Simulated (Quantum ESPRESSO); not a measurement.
## CrSe2: a ladder in the plane-wave cutoff

Wanted: the cheapest choice of the plane-wave cutoff that holds the magnetic results of CrSe2.

Program: Quantum ESPRESSO 7.5. Level of theory: PBEsol with U = 3.5 eV on Cr d (ortho-atomic projectors); plane waves with GBRV 1.5 PBEsol potentials, no spin-orbit coupling (settings of the first rung). Results are calculated unless marked as measured.

This is a report of a sequence of runs, with most program output left out.

## (1) The structure

Symmetry: P-3m1, No. 164, trigonal system. Conventional cell: a = 3.528 Å, b = 3.528 Å, c = 5.773 Å, α = 90.00°, β = 90.00°, γ = 120.00°. Nearest to Cr lie 6 Se at 2.49 Å. Nearest to Se lie 3 Cr at 2.49 Å. Farther neighbours and most contacts between anions are not listed.

The cell comes from Materials Project 2023-11-01, a database of computed structures, and need not be the stable phase.

## (2) Rung 1, start ferro +

Contents of pw.in:

```
&CONTROL
  calculation = 'scf'
  prefix = 'pwscf'
  outdir = './tmp'
  pseudo_dir = './pseudo'
  disk_io = 'nowf'
/
&SYSTEM
  ibrav = 0
  celldm(1) = 8
  nat = 3
  ntyp = 2
  ecutwfc = 18
  ecutrho = 126
  nbnd = 22
  occupations = 'smearing'
  smearing = 'fd'
  degauss = 0.00367493
  nspin = 2
  starting_magnetization(1) = 0.2143
  starting_magnetization(2) = 0
/
&ELECTRONS
  conv_thr = 6d-09
  electron_maxstep = 150
  mixing_beta = 0.3
/
ATOMIC_SPECIES
Cr     51.9961 cr_pbesol_v1.5.uspp.F.UPF
Se     78.9710 se_pbesol_v1.uspp.F.UPF
CELL_PARAMETERS alat
   0.8333847648077    0.0000000000000    0.0000000000000
  -0.4166923824039    0.7217323774408    0.0000000000000
   0.0000000000000    0.0000000000000    1.3636799600999
ATOMIC_POSITIONS crystal
Cr      0.0000000000    0.0000000000    0.0000000000
Se      0.6666666700    0.3333333300    0.7528510100
Se      0.3333333300    0.6666666700    0.2471489900
K_POINTS automatic
8 8 4 0 0 0
HUBBARD {ortho-atomic}
U Cr-3d 3.5000
```

The run is started by

```console
OMP_NUM_THREADS=1 mpirun -n 2 pw.x -nk 2 -in pw.in > pw.out
```

Elapsed: 12 s, on 2 MPI ranks of Intel Xeon Platinum 8259CL at 2.50GHz (Skylake/Cascade Lake), shared host; peak memory 0.17 GiB; 25 s of CPU time.

Spin moment in the atom's sphere by atom:

| atom | spin moment in the atom's sphere (μB) |
| --- | --- |
| Cr1 | 3.06 |
| Se2 | -0.25 |
| Se3 | -0.25 |

Numbers from this step:

```yaml
magnetization: 2.608 μB
final_state: ferromagnetic
```

## (3) Rung 1, start antiferro q=(0,1/2,1/2) +-

The wavevector q is in fractions of the reciprocal vectors of the crystal's primitive cell, as the cells of these inputs are built from it; moments change sign between cells as cos(2π q·R).

Contents of pw.in:

```
&CONTROL
  calculation = 'scf'
  prefix = 'pwscf'
  outdir = './tmp'
  pseudo_dir = './pseudo'
  disk_io = 'nowf'
/
&SYSTEM
  ibrav = 0
  celldm(1) = 8
  nat = 6
  ntyp = 3
  ecutwfc = 18
  ecutrho = 126
  nbnd = 36
  occupations = 'smearing'
  smearing = 'fd'
  degauss = 0.00367493
  nspin = 2
  starting_magnetization(1) = 0.2143
  starting_magnetization(2) = -0.2143
  starting_magnetization(3) = 0
/
&ELECTRONS
  conv_thr = 1.2d-08
  electron_maxstep = 150
  mixing_beta = 0.3
/
ATOMIC_SPECIES
Cr1    51.9961 cr_pbesol_v1.5.uspp.F.UPF
Cr2    51.9961 cr_pbesol_v1.5.uspp.F.UPF
Se     78.9710 se_pbesol_v1.uspp.F.UPF
CELL_PARAMETERS alat
   0.8333847648077    0.0000000000000    0.0000000000000
  -0.8333847648077    1.4434647548815    0.0000000000000
  -0.4166923824039    0.7217323774408    1.3636799600999
ATOMIC_POSITIONS crystal
Cr1     0.0000000000    0.0000000000    0.0000000000
Cr2     0.0000000000    0.5000000000    0.0000000000
Se      0.6666666700    0.7902411600    0.7528510100
Se      0.6666666700    0.2902411600    0.7528510100
Se      0.3333333300    0.2097588400    0.2471489900
Se      0.3333333300    0.7097588400    0.2471489900
K_POINTS automatic
8 4 4 0 0 0
HUBBARD {ortho-atomic}
U Cr1-3d 3.5000
U Cr2-3d 3.5000
```

Run time: 79 s. Hardware: 2 MPI ranks; peak memory 0.29 GiB; 2.6 min of CPU time.

Spin moment in the atom's sphere by atom:

| atom | spin moment in the atom's sphere (μB) |
| --- | --- |
| Cr1 | 2.99 |
| Cr2 | -2.99 |
| Se3 | 0.04 |
| Se4 | -0.04 |
| Se5 | 0.04 |
| Se6 | -0.04 |

Numbers from this step:

| Quantity | Value |
| --- | --- |
| magnetization | 0 μB |
| final state | antiferromagnetic |

## (4) Rung 2, start ferro +

Contents of pw.in:

```
&CONTROL
  calculation = 'scf'
  prefix = 'pwscf'
  outdir = './tmp'
  pseudo_dir = './pseudo'
  disk_io = 'nowf'
/
&SYSTEM
  ibrav = 0
  celldm(1) = 8
  nat = 3
  ntyp = 2
  ecutwfc = 24
  ecutrho = 168
  nbnd = 22
  occupations = 'smearing'
  smearing = 'fd'
  degauss = 0.00367493
  nspin = 2
  starting_magnetization(1) = 0.2143
  starting_magnetization(2) = 0
/
&ELECTRONS
  conv_thr = 6d-09
  electron_maxstep = 150
  mixing_beta = 0.3
/
ATOMIC_SPECIES
Cr     51.9961 cr_pbesol_v1.5.uspp.F.UPF
Se     78.9710 se_pbesol_v1.uspp.F.UPF
CELL_PARAMETERS alat
   0.8333847648077    0.0000000000000    0.0000000000000
  -0.4166923824039    0.7217323774408    0.0000000000000
   0.0000000000000    0.0000000000000    1.3636799600999
ATOMIC_POSITIONS crystal
Cr      0.0000000000    0.0000000000    0.0000000000
Se      0.6666666700    0.3333333300    0.7528510100
Se      0.3333333300    0.6666666700    0.2471489900
K_POINTS automatic
8 8 4 0 0 0
HUBBARD {ortho-atomic}
U Cr-3d 3.5000
```

It took 19 s on 2 MPI ranks; peak memory 0.2 GiB.

Read from the output:

```yaml
magnetization: 2.601 μB
final_state: ferromagnetic
largest_moment: 3.008 μB
```

## (5) Rung 2, start antiferro q=(0,1/2,1/2) +-

Contents of pw.in:

```
&CONTROL
  calculation = 'scf'
  prefix = 'pwscf'
  outdir = './tmp'
  pseudo_dir = './pseudo'
  disk_io = 'nowf'
/
&SYSTEM
  ibrav = 0
  celldm(1) = 8
  nat = 6
  ntyp = 3
  ecutwfc = 24
  ecutrho = 168
  nbnd = 36
  occupations = 'smearing'
  smearing = 'fd'
  degauss = 0.00367493
  nspin = 2
  starting_magnetization(1) = 0.2143
  starting_magnetization(2) = -0.2143
  starting_magnetization(3) = 0
/
&ELECTRONS
  conv_thr = 1.2d-08
  electron_maxstep = 150
  mixing_beta = 0.3
/
ATOMIC_SPECIES
Cr1    51.9961 cr_pbesol_v1.5.uspp.F.UPF
Cr2    51.9961 cr_pbesol_v1.5.uspp.F.UPF
Se     78.9710 se_pbesol_v1.uspp.F.UPF
CELL_PARAMETERS alat
   0.8333847648077    0.0000000000000    0.0000000000000
  -0.8333847648077    1.4434647548815    0.0000000000000
  -0.4166923824039    0.7217323774408    1.3636799600999
ATOMIC_POSITIONS crystal
Cr1     0.0000000000    0.0000000000    0.0000000000
Cr2     0.0000000000    0.5000000000    0.0000000000
Se      0.6666666700    0.7902411600    0.7528510100
Se      0.6666666700    0.2902411600    0.7528510100
Se      0.3333333300    0.2097588400    0.2471489900
Se      0.3333333300    0.7097588400    0.2471489900
K_POINTS automatic
8 4 4 0 0 0
HUBBARD {ortho-atomic}
U Cr1-3d 3.5000
U Cr2-3d 3.5000
```

Run time: 2 min. Hardware: 2 MPI ranks; peak memory 0.38 GiB.

Numbers from this step:

```yaml
magnetization: 0 μB
final_state: antiferromagnetic
largest_moment: 2.952 μB
```

## (6) Rung 3, start ferro +

Contents of pw.in:

```
&CONTROL
  calculation = 'scf'
  prefix = 'pwscf'
  outdir = './tmp'
  pseudo_dir = './pseudo'
  disk_io = 'nowf'
/
&SYSTEM
  ibrav = 0
  celldm(1) = 8
  nat = 3
  ntyp = 2
  ecutwfc = 32
  ecutrho = 224
  nbnd = 22
  occupations = 'smearing'
  smearing = 'fd'
  degauss = 0.00367493
  nspin = 2
  starting_magnetization(1) = 0.2143
  starting_magnetization(2) = 0
/
&ELECTRONS
  conv_thr = 6d-09
  electron_maxstep = 150
  mixing_beta = 0.3
/
ATOMIC_SPECIES
Cr     51.9961 cr_pbesol_v1.5.uspp.F.UPF
Se     78.9710 se_pbesol_v1.uspp.F.UPF
CELL_PARAMETERS alat
   0.8333847648077    0.0000000000000    0.0000000000000
  -0.4166923824039    0.7217323774408    0.0000000000000
   0.0000000000000    0.0000000000000    1.3636799600999
ATOMIC_POSITIONS crystal
Cr      0.0000000000    0.0000000000    0.0000000000
Se      0.6666666700    0.3333333300    0.7528510100
Se      0.3333333300    0.6666666700    0.2471489900
K_POINTS automatic
8 8 4 0 0 0
HUBBARD {ortho-atomic}
U Cr-3d 3.5000
```

Elapsed: 24 s, on 2 MPI ranks; peak memory 0.25 GiB.

This step gave:

| Quantity | Value |
| --- | --- |
| magnetization | 2.596 μB |
| final state | ferromagnetic |
| largest moment | 2.989 μB |

## (7) Rung 3, start antiferro q=(0,1/2,1/2) +-

Contents of pw.in:

```
&CONTROL
  calculation = 'scf'
  prefix = 'pwscf'
  outdir = './tmp'
  pseudo_dir = './pseudo'
  disk_io = 'nowf'
/
&SYSTEM
  ibrav = 0
  celldm(1) = 8
  nat = 6
  ntyp = 3
  ecutwfc = 32
  ecutrho = 224
  nbnd = 36
  occupations = 'smearing'
  smearing = 'fd'
  degauss = 0.00367493
  nspin = 2
  starting_magnetization(1) = 0.2143
  starting_magnetization(2) = -0.2143
  starting_magnetization(3) = 0
/
&ELECTRONS
  conv_thr = 1.2d-08
  electron_maxstep = 150
  mixing_beta = 0.3
/
ATOMIC_SPECIES
Cr1    51.9961 cr_pbesol_v1.5.uspp.F.UPF
Cr2    51.9961 cr_pbesol_v1.5.uspp.F.UPF
Se     78.9710 se_pbesol_v1.uspp.F.UPF
CELL_PARAMETERS alat
   0.8333847648077    0.0000000000000    0.0000000000000
  -0.8333847648077    1.4434647548815    0.0000000000000
  -0.4166923824039    0.7217323774408    1.3636799600999
ATOMIC_POSITIONS crystal
Cr1     0.0000000000    0.0000000000    0.0000000000
Cr2     0.0000000000    0.5000000000    0.0000000000
Se      0.6666666700    0.7902411600    0.7528510100
Se      0.6666666700    0.2902411600    0.7528510100
Se      0.3333333300    0.2097588400    0.2471489900
Se      0.3333333300    0.7097588400    0.2471489900
K_POINTS automatic
8 4 4 0 0 0
HUBBARD {ortho-atomic}
U Cr1-3d 3.5000
U Cr2-3d 3.5000
```

The job ended after 2.9 min (2 MPI ranks; peak memory 0.53 GiB; 5.7 min of CPU time).

Read from the output:

```
magnetization  : 0 μB
final state    : antiferromagnetic
largest moment : 2.932 μB
```

## (8) Rung 4, start ferro +

Contents of pw.in:

```
&CONTROL
  calculation = 'scf'
  prefix = 'pwscf'
  outdir = './tmp'
  pseudo_dir = './pseudo'
  disk_io = 'nowf'
/
&SYSTEM
  ibrav = 0
  celldm(1) = 8
  nat = 3
  ntyp = 2
  ecutwfc = 40
  ecutrho = 280
  nbnd = 22
  occupations = 'smearing'
  smearing = 'fd'
  degauss = 0.00367493
  nspin = 2
  starting_magnetization(1) = 0.2143
  starting_magnetization(2) = 0
/
&ELECTRONS
  conv_thr = 6d-09
  electron_maxstep = 150
  mixing_beta = 0.3
/
ATOMIC_SPECIES
Cr     51.9961 cr_pbesol_v1.5.uspp.F.UPF
Se     78.9710 se_pbesol_v1.uspp.F.UPF
CELL_PARAMETERS alat
   0.8333847648077    0.0000000000000    0.0000000000000
  -0.4166923824039    0.7217323774408    0.0000000000000
   0.0000000000000    0.0000000000000    1.3636799600999
ATOMIC_POSITIONS crystal
Cr      0.0000000000    0.0000000000    0.0000000000
Se      0.6666666700    0.3333333300    0.7528510100
Se      0.3333333300    0.6666666700    0.2471489900
K_POINTS automatic
8 8 4 0 0 0
HUBBARD {ortho-atomic}
U Cr-3d 3.5000
```

Wall time 50 s (2 MPI ranks); peak memory 0.3 GiB.

This step gave:

- magnetization: 2.595 μB
- final state: ferromagnetic
- largest moment: 2.989 μB

## (9) Rung 4, start antiferro q=(0,1/2,1/2) +-

Contents of pw.in:

```
&CONTROL
  calculation = 'scf'
  prefix = 'pwscf'
  outdir = './tmp'
  pseudo_dir = './pseudo'
  disk_io = 'nowf'
/
&SYSTEM
  ibrav = 0
  celldm(1) = 8
  nat = 6
  ntyp = 3
  ecutwfc = 40
  ecutrho = 280
  nbnd = 36
  occupations = 'smearing'
  smearing = 'fd'
  degauss = 0.00367493
  nspin = 2
  starting_magnetization(1) = 0.2143
  starting_magnetization(2) = -0.2143
  starting_magnetization(3) = 0
/
&ELECTRONS
  conv_thr = 1.2d-08
  electron_maxstep = 150
  mixing_beta = 0.3
/
ATOMIC_SPECIES
Cr1    51.9961 cr_pbesol_v1.5.uspp.F.UPF
Cr2    51.9961 cr_pbesol_v1.5.uspp.F.UPF
Se     78.9710 se_pbesol_v1.uspp.F.UPF
CELL_PARAMETERS alat
   0.8333847648077    0.0000000000000    0.0000000000000
  -0.8333847648077    1.4434647548815    0.0000000000000
  -0.4166923824039    0.7217323774408    1.3636799600999
ATOMIC_POSITIONS crystal
Cr1     0.0000000000    0.0000000000    0.0000000000
Cr2     0.0000000000    0.5000000000    0.0000000000
Se      0.6666666700    0.7902411600    0.7528510100
Se      0.6666666700    0.2902411600    0.7528510100
Se      0.3333333300    0.2097588400    0.2471489900
Se      0.3333333300    0.7097588400    0.2471489900
K_POINTS automatic
8 4 4 0 0 0
HUBBARD {ortho-atomic}
U Cr1-3d 3.5000
U Cr2-3d 3.5000
```

Wall time 5.3 min (2 MPI ranks); peak memory 0.69 GiB; 11 min of CPU time.

Read from the output:

```
magnetization  : 0 μB
final state    : antiferromagnetic
largest moment : 2.931 μB
```

## (10) Rung 5, start ferro +

Contents of pw.in:

```
&CONTROL
  calculation = 'scf'
  prefix = 'pwscf'
  outdir = './tmp'
  pseudo_dir = './pseudo'
  disk_io = 'nowf'
/
&SYSTEM
  ibrav = 0
  celldm(1) = 8
  nat = 3
  ntyp = 2
  ecutwfc = 56
  ecutrho = 392
  nbnd = 22
  occupations = 'smearing'
  smearing = 'fd'
  degauss = 0.00367493
  nspin = 2
  starting_magnetization(1) = 0.2143
  starting_magnetization(2) = 0
/
&ELECTRONS
  conv_thr = 6d-09
  electron_maxstep = 150
  mixing_beta = 0.3
/
ATOMIC_SPECIES
Cr     51.9961 cr_pbesol_v1.5.uspp.F.UPF
Se     78.9710 se_pbesol_v1.uspp.F.UPF
CELL_PARAMETERS alat
   0.8333847648077    0.0000000000000    0.0000000000000
  -0.4166923824039    0.7217323774408    0.0000000000000
   0.0000000000000    0.0000000000000    1.3636799600999
ATOMIC_POSITIONS crystal
Cr      0.0000000000    0.0000000000    0.0000000000
Se      0.6666666700    0.3333333300    0.7528510100
Se      0.3333333300    0.6666666700    0.2471489900
K_POINTS automatic
8 8 4 0 0 0
HUBBARD {ortho-atomic}
U Cr-3d 3.5000
```

It took 61 s on 2 MPI ranks; peak memory 0.43 GiB; 2 min of CPU time.

Numbers from this step:

```yaml
magnetization: 2.595 μB
final_state: ferromagnetic
largest_moment: 2.989 μB
```

## (11) Rung 5, start antiferro q=(0,1/2,1/2) +-

Contents of pw.in:

```
&CONTROL
  calculation = 'scf'
  prefix = 'pwscf'
  outdir = './tmp'
  pseudo_dir = './pseudo'
  disk_io = 'nowf'
/
&SYSTEM
  ibrav = 0
  celldm(1) = 8
  nat = 6
  ntyp = 3
  ecutwfc = 56
  ecutrho = 392
  nbnd = 36
  occupations = 'smearing'
  smearing = 'fd'
  degauss = 0.00367493
  nspin = 2
  starting_magnetization(1) = 0.2143
  starting_magnetization(2) = -0.2143
  starting_magnetization(3) = 0
/
&ELECTRONS
  conv_thr = 1.2d-08
  electron_maxstep = 150
  mixing_beta = 0.3
/
ATOMIC_SPECIES
Cr1    51.9961 cr_pbesol_v1.5.uspp.F.UPF
Cr2    51.9961 cr_pbesol_v1.5.uspp.F.UPF
Se     78.9710 se_pbesol_v1.uspp.F.UPF
CELL_PARAMETERS alat
   0.8333847648077    0.0000000000000    0.0000000000000
  -0.8333847648077    1.4434647548815    0.0000000000000
  -0.4166923824039    0.7217323774408    1.3636799600999
ATOMIC_POSITIONS crystal
Cr1     0.0000000000    0.0000000000    0.0000000000
Cr2     0.0000000000    0.5000000000    0.0000000000
Se      0.6666666700    0.7902411600    0.7528510100
Se      0.6666666700    0.2902411600    0.7528510100
Se      0.3333333300    0.2097588400    0.2471489900
Se      0.3333333300    0.7097588400    0.2471489900
K_POINTS automatic
8 4 4 0 0 0
HUBBARD {ortho-atomic}
U Cr1-3d 3.5000
U Cr2-3d 3.5000
```

Elapsed: 7.2 min, on 2 MPI ranks; peak memory 1.1 GiB.

This step gave:

| Property | Result |
| --- | --- |
| magnetization | 0 μB |
| final state | antiferromagnetic |
| largest moment | 2.931 μB |

## (12) What a mistake does

As a test, an input with a fault in it is run.

Contents of pw.in:

```
&CONTROL
  calculation = 'scf'
  prefix = 'pwscf'
  outdir = './tmp'
  pseudo_dir = './pseudo'
  disk_io = 'nowf'
/
&SYSTEM
  ibrav = 0
  nat = 3
  ntyp = 2
  ecutwfc = 40
  ecutrho = 280
  nbnd = 22
  occupations = 'smearing'
  smearing = 'fd'
  degauss = 0.00367493
  nspin = 2
  starting_magnetization(1) = 0.2143
  starting_magnetization(2) = 0
/
&ELECTRONS
  conv_thr = 6d-09
  electron_maxstep = 100
  mixing_beta = 0.3
/
ATOMIC_SPECIES
Cr     51.9961 cr_pbesol_v1.5.uspp.F.UPF
Se     78.9710 se_pbesol_v1.uspp.F.UPF
CELL_PARAMETERS angstrom
   3.5280658036    0.0000000000    0.0000000000
  -1.7640329018    3.0553946121    0.0000000000
   0.0000000000    0.0000000000    5.7730268628
ATOMIC_POSITIONS angstrom
Cr      0.0000000000    0.0000000000    0.0000000000
Se      0.6666666700    0.3333333300    0.7528510100
Se      0.3333333300    0.6666666700    0.2471489900
K_POINTS automatic
8 8 4 0 0 0
HUBBARD {ortho-atomic}
U Cr-3d 3.5000
```

Run time: 6.5 s. Hardware: 2 MPI ranks; peak memory 0.32 GiB.

The run ended with an error.

The program's message: “cdiaghg (76): S matrix not positive definite”

The fault put into the input: positions in crystal units declared as angstrom.

## (13) The rungs together

Ladder, by row:

```
rung  cutoff (eV)  state from the first start  state from the second start  second less first (meV a seeded atom)  moment, first (μB)  moment, second (μB)  CPU time (s)
   1          245               ferromagnetic            antiferromagnetic                                 -1.951               3.059                2.992         182.3
   2          327               ferromagnetic            antiferromagnetic                                  94.37               3.008                2.952         278.2
   3          435               ferromagnetic            antiferromagnetic                                   91.1               2.989                2.932         388.9
   4          544               ferromagnetic            antiferromagnetic                                  90.99               2.989                2.931         735.5
   5          762               ferromagnetic            antiferromagnetic                                  90.93               2.989                2.931         986.5
```

## (14) Results

| Item | Value |
| --- | --- |
| range of the largest moment, first start | 2.99 to 3.06 μB; second start 2.93 to 2.99 μB |
| range of CPU time | 3 min to 16 min |
| range of the energy difference | -1.95 to 94.4 meV a seeded atom |
| first rung that agrees with the last (margins below) | 2 |

From rung 2 on the states are those of the last rung, the moments stay within 0.05 μB of it and the difference within 4.5 meV; rung 2 took 28 % of its CPU time. The sign of the difference changes along the ladder, so the order that comes out lowest hangs on the rung.

[Logs and program files are shortened in this print: banners, set-up blocks, solver, clock and traceback lines can be left out without a mark of their own.]

[Logs are printed without paths, hosts, clocks, repeated set-up lines and the standing remarks that a program may print on its own settings, such as how far it seeks lower states.]

[Hosts, paths, dates, database ids (printed as entryN), source tags and the programs' standing remarks are cut or masked in the printed files.]

[Where a cell is said to come from a database of computed structures, the database is the Materials Project.]
